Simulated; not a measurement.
CdHSCl sheet (P3m1):

```
Cd Cl S H
1.0
     4.09060    0.00000    0.00000
     2.04530    3.54256    0.00000
     0.00000    0.00000   31.39421
Cd Cl S H
1 1 1 1
Direct
  0.00000 0.00000 0.29698
  0.33333 0.33333 0.25216
  0.66667 0.66667 0.33651
  0.66667 0.66667 0.37960
```

Task: How large are the leading components of χ(2) far below the gap, by density functional theory with PBE, without spin-orbit coupling?

Result: By program:

| component | unnamed code, PBE, with local fields (nm·pm/V) |
| --- | --- |
| xxy | 3.8 |
| xxz | 1.3 |
| yyy | 3.8 |
| yyz | 1.3 |
| zzz | 0.3 |

Sizes are given without sign. The space group P3m1 has no centre of inversion. A semilocal gap that is too small makes χ(2) too large.

Cells made by substitution are models, which may or may not match a known phase.

Measured cost of the runs behind these results (PBE, CdHSCl, 4 atoms, k-mesh 8×8×1, cutoff 420 eV), all on 4 threads of AMD EPYC 7R43 (Zen 3), shared host:

| run | wall time |
| --- | --- |
| cell relaxation | 59 s |
| SCF and bands | 31 s |
| dielectric response | 12 min |

[Logs are printed without paths, hosts, clocks, repeated set-up lines and the standing remarks that a program may print on its own settings, such as how far it seeks lower states.]
